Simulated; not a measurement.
# Work function of Ni(111): what the settings cost and change

Aim: the numerical settings behind the work function of Ni(111), with the cost of each.

Calculated with an electronic-structure code; plane-wave DFT, PBE, built-in PAW.

**Measured values to reproduce.**

“Anisotropic work function of elemental crystals” (2019, arxiv:1902.07811) quotes from earlier work for Ni (clean (111) face, a compiled value): work function (clean (111) face, a compiled value) 5.36 eV.

### Step 1. Set-up

The cell holds 7 atoms: 7 Ni. Cell: a = 2.489 Å, b = 2.489 Å, c = 30.194 Å, α = 90.0°, β = 90.0°, γ = 60.0°. Vacuum lies along c.

### Step 2. Run, setting cutoff 200 eV

A work function rests on the faint tail of the density, so the SCF threshold is tight. The cutoff is raised first; then mesh and smearing are varied at the default cutoff.

input.yaml reads:

```yaml
crystal:
  lattice:
    - [2.4890158698, 0.0, 0.0]
    - [1.2445079349, 2.1555509736, 0.0]
    - [0.0, 0.0, 30.1936376853]
  atoms:
    - { symbol: Ni, position: [0.0, 0.0, 0.2980760415], spin: 0.7 }
    - { symbol: Ni, position: [0.3333333333, 0.3333333333, 0.3653840277], spin: 0.7 }
    - { symbol: Ni, position: [0.6666666667, 0.6666666667, 0.4326920138], spin: 0.7 }
    - { symbol: Ni, position: [0.0, 0.0, 0.5], spin: 0.7 }
    - { symbol: Ni, position: [0.3333333333, 0.3333333333, 0.5673079862], spin: 0.7 }
    - { symbol: Ni, position: [0.6666666667, 0.6666666667, 0.6346159723], spin: 0.7 }
    - { symbol: Ni, position: [0.0, 0.0, 0.7019239585], spin: 0.7 }
magnetization:
  spin_polarized: true
kpoints:
  mp_grid: { grid: [19, 19, 1] }
hamiltonian:
  xc: pbe
scf:
  occupations: { method: fermi_dirac, width: 0.1 }
  convergence: { dr2_threshold: 1.0e-09 }
efield:
  axis: 3
  dipole_correction: true
  ramp_position: 0.97
  ramp_width: 0.06
basis:
  ecutwfc: "200 eV"
output:
  write_potential: true
  write_density: true
  volumetric_format: npy
  elf: true
```

Run with:

```
dft run input.yaml --threads 4 --pin off --max-ram 6144MiB --backend cpu --events-out ev --progress --plain --runs-dir out
```

Numbers of over 12 decimals in the logs are rounded to 6 here.

Output:

```text
Warning: basis.ecutwfc = 200 eV is below the records' recommended 420 eV, and the density's cutoff is lower with it unless basis.ecutrho_ratio is high enough to keep the records' density cutoff: compare with a run at a higher cutoff
Warning: basis.ecutrho_ratio 4 (ecutrho = 800 eV, dense FFT grid 12×12×144): the grid does not resolve the core-correction charge of Ni (measure 0.08 e/Å^2.5); warned from 0.08. The energy and each atom's force then go with where the atoms sit on the grid: [figures from the program's tests cut] If this deck is also warned that a cutoff or its ratio is below what is recommended, mend that before anything below. First try basis.xc_grid, which is 1 on this run (the dense grid itself), where it is not refused (2, then 3). Above 1 the core-correction charge is laid on the exchange–correlation grid, and this warning is never given, whether or not the level is enough: [rest of the remark cut]
Engine: dft, aarch64-unknown-linux-gnu
Pseudopotentials: kind: paw
Pseudopotential: Ni, paw, valence charge 18, recommended cutoff 420 eV (normal), Ni.paw
Functional definition: PBE
  parameter kappa = 0.804
  parameter beta = 0.066725
  exchange = pbe_x(kappa = kappa, mu = beta*pi^2/3)
  correlation = pbe_c(beta = beta)
Crystal: 7 atoms, lattice volume = 161.995 Å³
Basis set: ecut = 200 eV, 987 PW (Γ)
Bands: 79, of which v1, the nominal top of the filled ones, is band 63 counted from 1 (62 counted from 0)
Symmetry: 6 space group operations
k-points: 40 of 361 (time reversal used)
Non-local potential: Ni, projectors of the file, l = 0: 3, l = 1: 2, l = 2: 3, l = 3: 1
PAW form: soft (Blöchl's): semilocal exchange-correlation on the pseudo side does not see the compensation charge
PAW one-centre angular grid: Ni, 590 points (default); XC on 64 Gauss nodes
Initial density: superposition of atomic densities (neutral atoms: chi_scale 0, normalization atom)
Starting moments: Σ|m| = 4.9 μB on 7 of 7 sites
Initial wavefunctions: pseudopotential atomic-orbital guess
Functional: x = pbe(κ = 0.804, μ = 0.219515), c = pbe(β = 0.066725)
SCF iter   1: F=—  HF=-40782.583992 eV  |F-HF|=—  |Δ(HF+E_count)|=         —  Δρ=1.69e-1 (↑9.18e-2 ↓1.69e-1)  dr2=4.88e1  dr2_m=2.57e0  M=7.077 μB ∫|m|=7.415 μB  β_m=0.67  ethr=3.10e-3  p=0.000 e·Å  D=9.82e-14 V/Å  ΔV_dip=-0.00 eV  dr2_dipole=1.21e-8  V_vac-E_F(+/−)=5.29/5.29 eV  ⟨swp⟩=8.7  Hψ=27897  notcnv=0  defer=138
Mixer restart at iter 1: flushing history
efield: sawtooth ramp at fractional position 0.9700 (set: `efield.ramp_position`, or a place that a band, a saddle search or an elastic batch's reference lends), width 0.0600; the density the first Hamiltonian is built on has a dipole p = 0.000 e·Å; the dipole correction subtracts the counter field D = 9.82e-14 V/Å, which shifts the + side's vacuum level by -0.00 eV against the − side's; the planar-averaged density in the ramp window peaks in size at 4.4e-4 e/Å³
preconditioner: auto → LDOS  [metal: Δε(μ)=0.003 eV  Ē_g=7.162 eV  σ=0.100 eV  W_gap=0.01  n_scr=24 (ndim 8)  ℏωp=24.4 eV  f_vac=0.488  D(μ)=15.03/eV (n_scr^D=200)]
spin=Collinear: LDOS preconditioning applied to the charge; magnetization (m = ρ↑ − ρ↓) channel mixes plain (no charge-response kernel on spin).
SCF iter   2: F=—  HF=-40753.444355 eV  |F-HF|=—  |Δ(HF+E_count)|=    2.91e1  Δρ=4.48e-2 (↑3.07e-2 ↓4.48e-2)  dr2=6.85e0  dr2_m=1.29e-1  M=5.503 μB ∫|m|=5.874 μB  β_m=0.30  ethr=3.10e-3  p=-0.000 e·Å  D=-3.14e-5 V/Å  ΔV_dip=0.00 eV  dr2_dipole=6.96e-7  V_vac-E_F(+/−)=6.22/6.23 eV  ⟨swp⟩=3.0  Hψ=16698  notcnv=0  defer=251
density mixer auto → msr1: a metal under ldos (density of states about μ 4.96 of a free-electron gas's, 24 screened modes)
SCF iter   3: F=—  HF=-40759.643368 eV  |F-HF|=—  |Δ(HF+E_count)|=    6.20e0  Δρ=3.99e-2 (↑2.29e-2 ↓3.99e-2)  dr2=4.99e0  dr2_m=1.57e-1  M=5.152 μB ∫|m|=5.527 μB  β_m=0.38  ethr=3.10e-3  p=-0.000 e·Å  D=-5.27e-5 V/Å  ΔV_dip=0.00 eV  dr2_dipole=5.73e-7  V_vac-E_F(+/−)=6.60/6.61 eV  ⟨swp⟩=1.9  Hψ=7703  notcnv=0  defer=290
SCF iter   4: F=—  HF=-40767.549751 eV  |F-HF|=—  |Δ(HF+E_count)|=    7.91e0  Δρ=1.44e-2 (↑1.05e-2 ↓1.44e-2)  dr2=7.10e-1  dr2_m=4.38e-2  M=4.644 μB ∫|m|=5.041 μB  β_m=0.57  ethr=3.10e-3  p=-0.000 e·Å  D=-5.38e-5 V/Å  ΔV_dip=0.00 eV  dr2_dipole=6.19e-7  V_vac-E_F(+/−)=6.44/6.44 eV  ⟨swp⟩=2.6  Hψ=10342  notcnv=0  defer=325
SCF iter   5: F=—  HF=-40770.608684 eV  |F-HF|=—  |Δ(HF+E_count)|=    3.06e0  Δρ=7.35e-3 (↑2.88e-3 ↓7.35e-3)  dr2=9.31e-2  dr2_m=2.59e-2  M=4.032 μB ∫|m|=4.426 μB  β_m=0.66  ethr=5.64e-4  p=-0.000 e·Å  D=-4.96e-5 V/Å  ΔV_dip=0.00 eV  dr2_dipole=1.63e-9  V_vac-E_F(+/−)=6.46/6.47 eV  ⟨swp⟩=2.3  Hψ=10556  notcnv=0  defer=350
SCF iter   6: F=—  HF=-40770.699092 eV  |F-HF|=—  |Δ(HF+E_count)|=   9.04e-2  Δρ=4.65e-3 (↑2.76e-3 ↓4.65e-3)  dr2=4.53e-2  dr2_m=7.14e-3  M=3.940 μB ∫|m|=4.329 μB  β_m=0.65  ethr=7.39e-5  p=-0.000 e·Å  D=-2.10e-5 V/Å  ΔV_dip=0.00 eV  dr2_dipole=4.59e-8  V_vac-E_F(+/−)=6.18/6.19 eV  ⟨swp⟩=2.1  Hψ=10239  notcnv=0  defer=361
SCF iter   7: F=—  HF=-40770.703074 eV  |F-HF|=—  |Δ(HF+E_count)|=   3.98e-3  Δρ=1.26e-3 (↑6.50e-4 ↓1.26e-3)  dr2=4.06e-3  dr2_m=4.41e-4  M=3.891 μB ∫|m|=4.275 μB  β_m=0.55  ethr=3.60e-5  p=-0.000 e·Å  D=-5.50e-6 V/Å  ΔV_dip=0.00 eV  dr2_dipole=3.89e-10  V_vac-E_F(+/−)=5.98/5.99 eV  ⟨swp⟩=2.2  Hψ=9796  notcnv=0  defer=362
SCF iter   8: F=—  HF=-40770.701922 eV  |F-HF|=—  |Δ(HF+E_count)|=   1.15e-3  Δρ=3.71e-4 (↑2.03e-4 ↓3.71e-4)  dr2=3.18e-4  dr2_m=7.55e-5  M=3.889 μB ∫|m|=4.272 μB  β_m=0.63  ethr=3.22e-6  p=-0.000 e·Å  D=-3.09e-6 V/Å  ΔV_dip=0.00 eV  dr2_dipole=1.40e-10  V_vac-E_F(+/−)=5.97/5.98 eV  ⟨swp⟩=2.0  Hψ=9759  notcnv=0  defer=362
SCF iter   9: F=—  HF=-40770.702338 eV  |F-HF|=—  |Δ(HF+E_count)|=   4.16e-4  Δρ=1.55e-4 (↑9.24e-5 ↓1.55e-4)  dr2=9.13e-5  dr2_m=1.08e-5  M=3.892 μB ∫|m|=4.274 μB  β_m=0.63  ethr=2.53e-7  p=-0.000 e·Å  D=-1.31e-6 V/Å  ΔV_dip=0.00 eV  dr2_dipole=6.75e-11  V_vac-E_F(+/−)=5.95/5.96 eV  ⟨swp⟩=2.0  Hψ=9574  notcnv=0  defer=362
SCF iter  10: F=—  HF=-40770.702514 eV  |F-HF|=—  |Δ(HF+E_count)|=   1.76e-4  Δρ=5.66e-5 (↑3.47e-5 ↓5.66e-5)  dr2=1.03e-5  dr2_m=1.66e-6  M=3.894 μB ∫|m|=4.275 μB  β_m=0.69  ethr=7.25e-8  p=-0.000 e·Å  D=-7.14e-7 V/Å  ΔV_dip=0.00 eV  dr2_dipole=1.61e-12  V_vac-E_F(+/−)=5.95/5.96 eV  ⟨swp⟩=2.0  Hψ=9504  notcnv=0  defer=362
SCF iter  11: F=—  HF=-40770.702556 eV  |F-HF|=—  |Δ(HF+E_count)|=   4.15e-5  Δρ=7.24e-5 (↑4.10e-5 ↓7.24e-5)  dr2=1.21e-5  dr2_m=6.86e-7  M=3.895 μB ∫|m|=4.276 μB  β_m=0.61  ethr=8.16e-9  p=-0.000 e·Å  D=-3.54e-7 V/Å  ΔV_dip=0.00 eV  dr2_dipole=1.51e-12  V_vac-E_F(+/−)=5.95/5.96 eV  ⟨swp⟩=2.6  Hψ=11526  notcnv=0  defer=362
SCF iter  12: F=—  HF=-40770.702558 eV  |F-HF|=—  |Δ(HF+E_count)|=   2.17e-6  Δρ=4.15e-5 (↑1.66e-5 ↓4.15e-5)  dr2=2.93e-6  dr2_m=3.54e-7  M=3.896 μB ∫|m|=4.277 μB  β_m=0.55  ethr=8.16e-9  p=-0.000 e·Å  D=-2.30e-7 V/Å  ΔV_dip=0.00 eV  dr2_dipole=6.00e-12  V_vac-E_F(+/−)=5.95/5.96 eV  ⟨swp⟩=3.0  Hψ=13371  notcnv=0  defer=362
SCF iter  13: F=—  HF=-40770.702558 eV  |F-HF|=—  |Δ(HF+E_count)|=   1.85e-8  Δρ=1.35e-5 (↑5.16e-6 ↓1.35e-5)  dr2=1.82e-7  dr2_m=6.55e-8  M=3.896 μB ∫|m|=4.277 μB  β_m=0.77  ethr=2.33e-9  p=-0.000 e·Å  D=-8.74e-8 V/Å  ΔV_dip=0.00 eV  dr2_dipole=1.41e-14  V_vac-E_F(+/−)=5.95/5.96 eV  ⟨swp⟩=2.3  Hψ=8949  notcnv=0  defer=362
SCF iter  14: F=—  HF=-40770.702558 eV  |F-HF|=—  |Δ(HF+E_count)|=   1.99e-7  Δρ=3.53e-6 (↑1.91e-6 ↓3.53e-6)  dr2=2.44e-8  dr2_m=3.82e-9  M=3.896 μB ∫|m|=4.277 μB  β_m=0.88  ethr=1.45e-10  p=0.000 e·Å  D=1.56e-8 V/Å  ΔV_dip=-0.00 eV  dr2_dipole=2.13e-12  V_vac-E_F(+/−)=5.95/5.96 eV  ⟨swp⟩=3.2  Hψ=13405  notcnv=0  defer=362
SCF iter  15: F=—  HF=-40770.702558 eV  |F-HF|=—  |Δ(HF+E_count)|=   1.54e-8  Δρ=1.08e-6 (↑7.58e-7 ↓1.08e-6)  dr2=3.86e-9  dr2_m=9.29e-10  M=3.896 μB ∫|m|=4.277 μB  β_m=0.87  ethr=1.94e-11  p=0.000 e·Å  D=2.86e-8 V/Å  ΔV_dip=-0.00 eV  dr2_dipole=3.47e-13  V_vac-E_F(+/−)=5.95/5.96 eV  ⟨swp⟩=2.9  Hψ=12664  notcnv=0  defer=362
SCF iter  16: F=—  HF=-40770.702558 eV  |F-HF|=—  |Δ(HF+E_count)|=   2.49e-9  Δρ=8.77e-7 (↑4.53e-7 ↓8.77e-7)  dr2=2.16e-9  dr2_m=1.56e-10  M=3.896 μB ∫|m|=4.277 μB  β_m=0.77  ethr=3.06e-12  p=-0.000 e·Å  D=-1.61e-8 V/Å  ΔV_dip=0.00 eV  dr2_dipole=8.76e-13  V_vac-E_F(+/−)=5.95/5.96 eV  ⟨swp⟩=3.2  Hψ=13666  notcnv=0  defer=362
SCF iter  17: F=—  HF=-40770.702558 eV  |F-HF|=—  |Δ(HF+E_count)|=   1.45e-9  Δρ=5.88e-7 (↑3.49e-7 ↓5.88e-7)  dr2=1.55e-9  dr2_m=7.64e-11  M=3.896 μB ∫|m|=4.277 μB  β_m=0.61  ethr=1.71e-12  p=0.000 e·Å  D=1.09e-8 V/Å  ΔV_dip=-0.00 eV  dr2_dipole=9.07e-15  V_vac-E_F(+/−)=5.95/5.96 eV  ⟨swp⟩=3.0  Hψ=12818  notcnv=0  defer=362
SCF iter  18: F=-40770.702558 eV  HF=-40770.702558 eV  |F-HF|=7.49e-10  |Δ(HF+E_count)|=  1.16e-10  Δρ=3.11e-7 (↑1.05e-7 ↓3.11e-7)  dr2=4.88e-10  dr2_m=2.16e-11  M=3.896 μB ∫|m|=4.277 μB  ethr=1.00e-12  p=0.000 e·Å  D=2.19e-9 V/Å  ΔV_dip=-0.00 eV  dr2_dipole=3.12e-13  V_vac-E_F(+/−)=5.95/5.96 eV  ⟨swp⟩=9.4  Hψ=24756  notcnv=0
WARN: efield: at this solve's end the planar-averaged density reaches 5.93e-4 e/Å³ inside the ramp window [0.9369, 0.0631] (bound 1e-5 e/Å³), and -2.41e-4 e/Å³ on another of its planes; by the running means of the window's planes the mean density over a ramp is at most 2.59e-4 e/Å³, which is held to the bound (the quickstart, § The vacuum guard, A window that rings); the window's nearer edge stands 7.09 Å from this solve's nearest atom along the axis. Its work functions, free energy, forces, stress, dipole, levels and responses can be off, and this figure does not tell by how much. The cell may have no vacuum along `efield.axis`. [rest of the remark cut]
SCF 1 converged in 18 iterations: F = -40770.702558 eV  dr2 = 4.88e-10
  greatest PAW one-centre occupation: 1.040 electrons in one spin orbital (limit 2), on the Ni atom at site 6 (counted from 0), in its partial waves of l = 1
WARN: The output density's exchange-correlation potential varies sharply where the density is thin. Do not read a vacuum level from v_tot or v_xc, or from such a field of the output density. On a cell that repeats whose density bears no net charge and no dipole along the vacuum's axis use v_es (v_loc + v_h of the components); under efield.dipole_correction with no amplitude use v_es + v_field, which holds any externa [...]
SCF converged after 18 iterations
Magnetization: 3.8959 μB (64.9480 up, 61.0520 down)
Absolute magnetization: 4.2788 μB (∫|ρ↑−ρ↓|, with the PAW one-centre terms)
Spin contamination: 0.0305 ħ² per cell (⟨S²⟩ above its minimum at these occupations)
Per-site moments (μB) at R_I (Å): [(0.586044, 1.026719), (0.590206, 1.026719), (0.565235, 1.026719), (0.576421, 1.026719), (0.565235, 1.026719), (0.590206, 1.026719), (0.586044, 1.026719)]
Free energy (F): -40770.702558 eV
Harris-Foulkes:  -40770.702558 eV  (|F-HF|=7.49e-10)
Internal energy: -40770.173161 eV  (E = F + TS)
E sigma→0 (E₀):  -40770.437860 eV
Entropy (-TS):   -0.529397 eV (-75.628 meV/atom)
Fermi energy:    5.021157 eV
Dipole field:    D = 0.000001 V/Å  (p = 0.000001 e·Å, saw-weighted, corrected)
Work function:   Φ+ = 5.9501 eV (in doubt: plateau slope 6.9e-2 eV/Å)   Φ− = 5.9605 eV (in doubt: plateau slope 6.1e-2 eV/Å)
Levels:          The Fermi level and band energies are counted from a zero that moves with the ramp; work functions are not
Vacuum region:   at the solve's end the planar-averaged density reaches 5.93e-4 e/Å³ inside the ramp window [0.9369, 0.0631] (bound 1e-5 e/Å³), and -2.41e-4 e/Å³ on another of its planes; by the running means of the window's planes the mean density over a ramp is at most 2.59e-4 e/Å³, which is held to the bound (the quickstart, § The vacuum guard, A window that rings)
--- Per-component energies (eV) ---
  E_band       = -3636.694732
  E_kinetic    = 2232.938367
  E_local      = -406513.045059  (includes V_loc(G=0)·N_el)
  E_nonlocal   = 4740.828083
  E_hartree    = 200579.574004
  E_xc         = -612.327294
  E_vxc        = -788.630494  (∫ρ·V_xc dr)
  E_paw        = -11767.792091  (= ΣΔE_a)
  E_vpaw       = -4468.276701  (= ΣTr[D̂ρ^β])
  E_aug_tail   = 0.347684  (compensation charges beyond the density's cutoff)
  E_efield     = 0.000000  (sawtooth field / dipole correction)
  E_vefield    = 0.000000  (∫n·V_field dr)
  E_ewald      = 170569.303144
  E_smearing   = -0.529397  (= −TS)
  E_closure    = -0.000000  (closes the sum)
  Σ components = -40770.702558   (vs F -40770.702558, Δ=0.00e0)
--- Band table (eV; the first three rows and the last of 80) ---
  k-point 0 ↑: bands = [... 59 lower, 4.1694, 4.3820, 4.3820, 4.3908, 4.5484, 4.5484, 4.6224, 4.6224, ... 12 higher]
  k-point 1 ↑: bands = [... 59 lower, 4.1133, 4.1965, 4.2648, 4.3399, 4.3847, 4.3958, 4.4538, 4.5021, ... 12 higher]
  k-point 2 ↑: bands = [... 59 lower, 4.2088, 4.2353, 4.3012, 4.3818, 4.4026, 4.4545, 4.4777, 4.5101, ... 12 higher]
  k-point 39 ↓: bands = [... 59 lower, 5.1309, 5.1451, 5.2510, 5.2575, 10.5023, 10.5996, 11.0408, 11.6146, ... 12 higher]
```

Run time: 61 s. Hardware: 4 threads of Arm Neoverse N1, shared host; peak memory 0.65 GiB; 3.6 min of CPU time.

The column dr2 measures how far the density is from self-consistency, as an energy; F and HF (Harris–Foulkes) agree once it is small.

Numbers from this step:

```
energy at zero smearing   : -40770.4379 eV
total moment              : 3.896 μB
site moments              : 0.5860, 0.5902, 0.5652, 0.5764, 0.5652, 0.5902, 0.5860 μB
work function, upper face : 5.950 eV
```

Running mean over 2.032 Å of the planar mean; the ramp of the sawtooth is left out. The electron's electrostatic potential energy less the Fermi level by z:

z (Å), electron's electrostatic potential energy less the Fermi level (eV) and a bar from the least value:
```
        4       5.72 ##############################
        5       5.55 #############################
        6       5.28 #############################
        7       4.41 ###########################
        8      -2.73 #############
        9      -8.95 
       10      -9.02 
       11      -9.06 
       12      -9.06 
       13      -9.06 
       14      -9.06 
       15      -9.06 
       16      -9.06 
       17      -9.06 
       18      -9.06 
       19      -9.07 
       20      -9.02 
       21      -9.03 
       22      -4.90 ########
       23       3.91 ##########################
       24       5.20 #############################
       25       5.51 #############################
       26       5.69 ##############################
       27       5.82 ##############################
```

Site moment by atom:

```tsv
atom	site moment (μB)
Ni1	0.586
Ni2	0.590
Ni3	0.565
Ni4	0.576
Ni5	0.565
Ni6	0.590
Ni7	0.586
```

Spin density in the ca plane at fractional y = 0.000, with atoms of Ni within 0.2 Å of it.

Values in units of 1e-1 e/Å³, 5 rows by 16 columns, each cell a mean:
```
 0.0  0.0  0.0  0.0  1.5  3.9  0.0  0.0  0.0  0.0  0.9  4.7  0.1  0.0  0.0  0.0
 0.1  0.1  0.1  0.2  0.1  0.2  0.1  0.2  0.0  0.2  0.1  0.3  0.0  0.0  0.0  0.0
 0.2  0.3  0.1  0.3  0.0  0.0  0.1  0.3  0.1  0.4  0.0  0.0  0.0  0.0  0.0  0.0
 0.0  0.0  0.0  0.0  0.4  0.9  0.0  0.1  0.0  0.1  0.3  1.1  0.0  0.0  0.0  0.0
-0.1  0.0 -0.1 -0.1  2.7  7.3  0.0  0.0 -0.1 -0.1  1.4  8.7  0.1  0.0  0.0  0.0
```
Columns run along c (16.0 Å, from fractional 0.34 to 0.87 of the cell), rows up along a (2.5 Å). Atoms in or near the plane, at fractional coordinates: Ni at (0.50, 0.00), Ni at (0.70, 0.00).

Electrostatic potential energy in the ca plane at fractional y = 0.000, with atoms of Ni within 0.2 Å of it. With pseudopotentials it is smooth inside the atoms' cores, unlike the true potential.

Values in eV, 5 rows by 16 columns, each cell a mean:
```
  5   6   6   5 -19 -35   4   5   7   5 -13 -40   5  10  10  11
  0  -2   1  -3   1  -4   2  -4   2  -4   2  -6   8  10  10  11
 -3  -7  -3  -8   5   4   0 -10   0 -10   5   4   8  10  10  11
  3   2   4   2  -7 -17   4   1   5   1  -3 -21   7  10  10  11
  6   7   7   6 -24 -40   4   6   8   6 -17 -46   3  10  10  11
```
Columns run along c (16.0 Å, from fractional 0.34 to 0.87 of the cell; values clipped at the 3rd and 97th percentile), rows up along a (2.5 Å). Atoms in or near the plane, at fractional coordinates: Ni at (0.50, 0.00), Ni at (0.70, 0.00).

Valence density in the ca plane at fractional y = 0.000, with atoms of Ni within 0.2 Å of it. It is the smooth field of the valence electrons, not physical close to the nuclei.

Values in e/Å³, 5 rows by 16 columns, each cell a mean:
```
 0  0  0  0  4 11  0  0  0  0  3 13  0  0  0  0
 0  1  0  1  0  1  0  1  0  1  0  1  0  0  0  0
 1  1  1  1  0  0  1  1  1  1  0  0  0  0  0  0
 0  0  0  0  1  3  0  0  0  0  1  3  0  0  0  0
 0  0  0  0  8 20  0  0  0  0  4 23  0  0  0  0
```
Columns run along c (16.0 Å, from fractional 0.34 to 0.87 of the cell), rows up along a (2.5 Å). Atoms in or near the plane, at fractional coordinates: Ni at (0.50, 0.00), Ni at (0.70, 0.00).

The work function is 5.950 eV. The program marks this work function as in doubt.

### Step 3. Run

input.yaml: that of step 2 with these lines changed.

```diff
@@ -28,3 +28,3 @@
 basis:
-  ecutwfc: "200 eV"
+  ecutwfc: "300 eV"
 output:
@@ -33,2 +33 @@
   volumetric_format: npy
-  elf: true
```

Output:

```text
[...]
Crystal: 7 atoms, lattice volume = 161.995 Å³
Basis set: ecut = 300 eV, 1993 PW (Γ)
Bands: 79, of which v1, the nominal top of the filled ones, is band 63 counted from 1 (62 counted from 0)
Symmetry: 6 space group operations
k-points: 40 of 361 (time reversal used)
[...]
k-point 1 ↑: bands = [... 59 lower, 4.6734, 4.6820, 4.8189, 4.8626, 4.9236, 4.9794, 5.0350, 5.1904, ... 12 higher]
  k-point 2 ↑: bands = [... 59 lower, 4.5783, 4.6387, 4.6995, 4.7922, 4.8346, 5.0415, 5.1504, 5.1938, ... 12 higher]
  k-point 39 ↓: bands = [... 59 lower, 5.9310, 5.9746, 5.9773, 6.0465, 10.0241, 10.2906, 10.7230, 11.1857, ... 12 higher]
[key lines of the parts left out:]
SCF converged after 19 iterations
Magnetization: 4.4760 μB (65.2380 up, 60.7620 down)
Free energy (F): -40874.989531 eV
Fermi energy:    5.874072 eV
Dipole field:    D = -0.000003 V/Å  (p = -0.000003 e·Å, saw-weighted, corrected)
Work function:   Φ+ = 5.0681 eV   Φ− = 5.0682 eV
```

Wall time 1.7 min (4 threads); peak memory 0.91 GiB.

The work function is 5.068 eV, -0.882 eV from the run “cutoff 200 eV”, at 1.7 times its CPU time.

### Step 4. Slab

input.yaml: that of step 3 with these lines changed.

```diff
@@ -28,3 +28,3 @@
 basis:
-  ecutwfc: "300 eV"
+  ecutwfc: "420 eV"
 output:
```

Output:

```text
[...]
Crystal: 7 atoms, lattice volume = 161.995 Å³
Basis set: ecut = 420 eV, 3035 PW (Γ)
Bands: 79, of which v1, the nominal top of the filled ones, is band 63 counted from 1 (62 counted from 0)
Symmetry: 6 space group operations
k-points: 40 of 361 (time reversal used)
[...]
k-point 1 ↑: bands = [... 59 lower, 4.6918, 4.7034, 4.8448, 4.8844, 4.9426, 5.0014, 5.0657, 5.2186, ... 12 higher]
  k-point 2 ↑: bands = [... 59 lower, 4.5902, 4.6537, 4.7172, 4.8146, 4.8576, 5.0689, 5.1743, 5.2216, ... 12 higher]
  k-point 39 ↓: bands = [... 59 lower, 5.9713, 6.0067, 6.0122, 6.0774, 10.0212, 10.2886, 10.7171, 11.1758, ... 12 higher]
[key lines of the parts left out:]
SCF converged after 19 iterations
Magnetization: 4.5524 μB (65.2762 up, 60.7238 down)
Free energy (F): -40876.940273 eV
Fermi energy:    5.908391 eV
Dipole field:    D = -0.000023 V/Å  (p = -0.000021 e·Å, saw-weighted, corrected)
Work function:   Φ+ = 5.0661 eV   Φ− = 5.0654 eV
```

Wall time 2.2 min (4 threads); peak memory 1.3 GiB; 8.3 min of CPU time.

The work function is 5.066 eV, -0.884 eV from the run “cutoff 200 eV”, at 2.3 times its CPU time.

(Part 1 of 3 ends here.)

[Logs are printed without paths, hosts, clocks, repeated set-up lines and the standing remarks that a program may print on its own settings, such as how far it seeks lower states.]

[Hosts, paths, dates, database ids (printed as entryN), source tags and the programs' standing remarks are cut or masked in the printed files.]

[Maps of the electrostatic potential energy from the program leave out the sawtooth potential of an applied field or a dipole correction, so their vacuum need not be flat; planar profiles and work functions include it.]
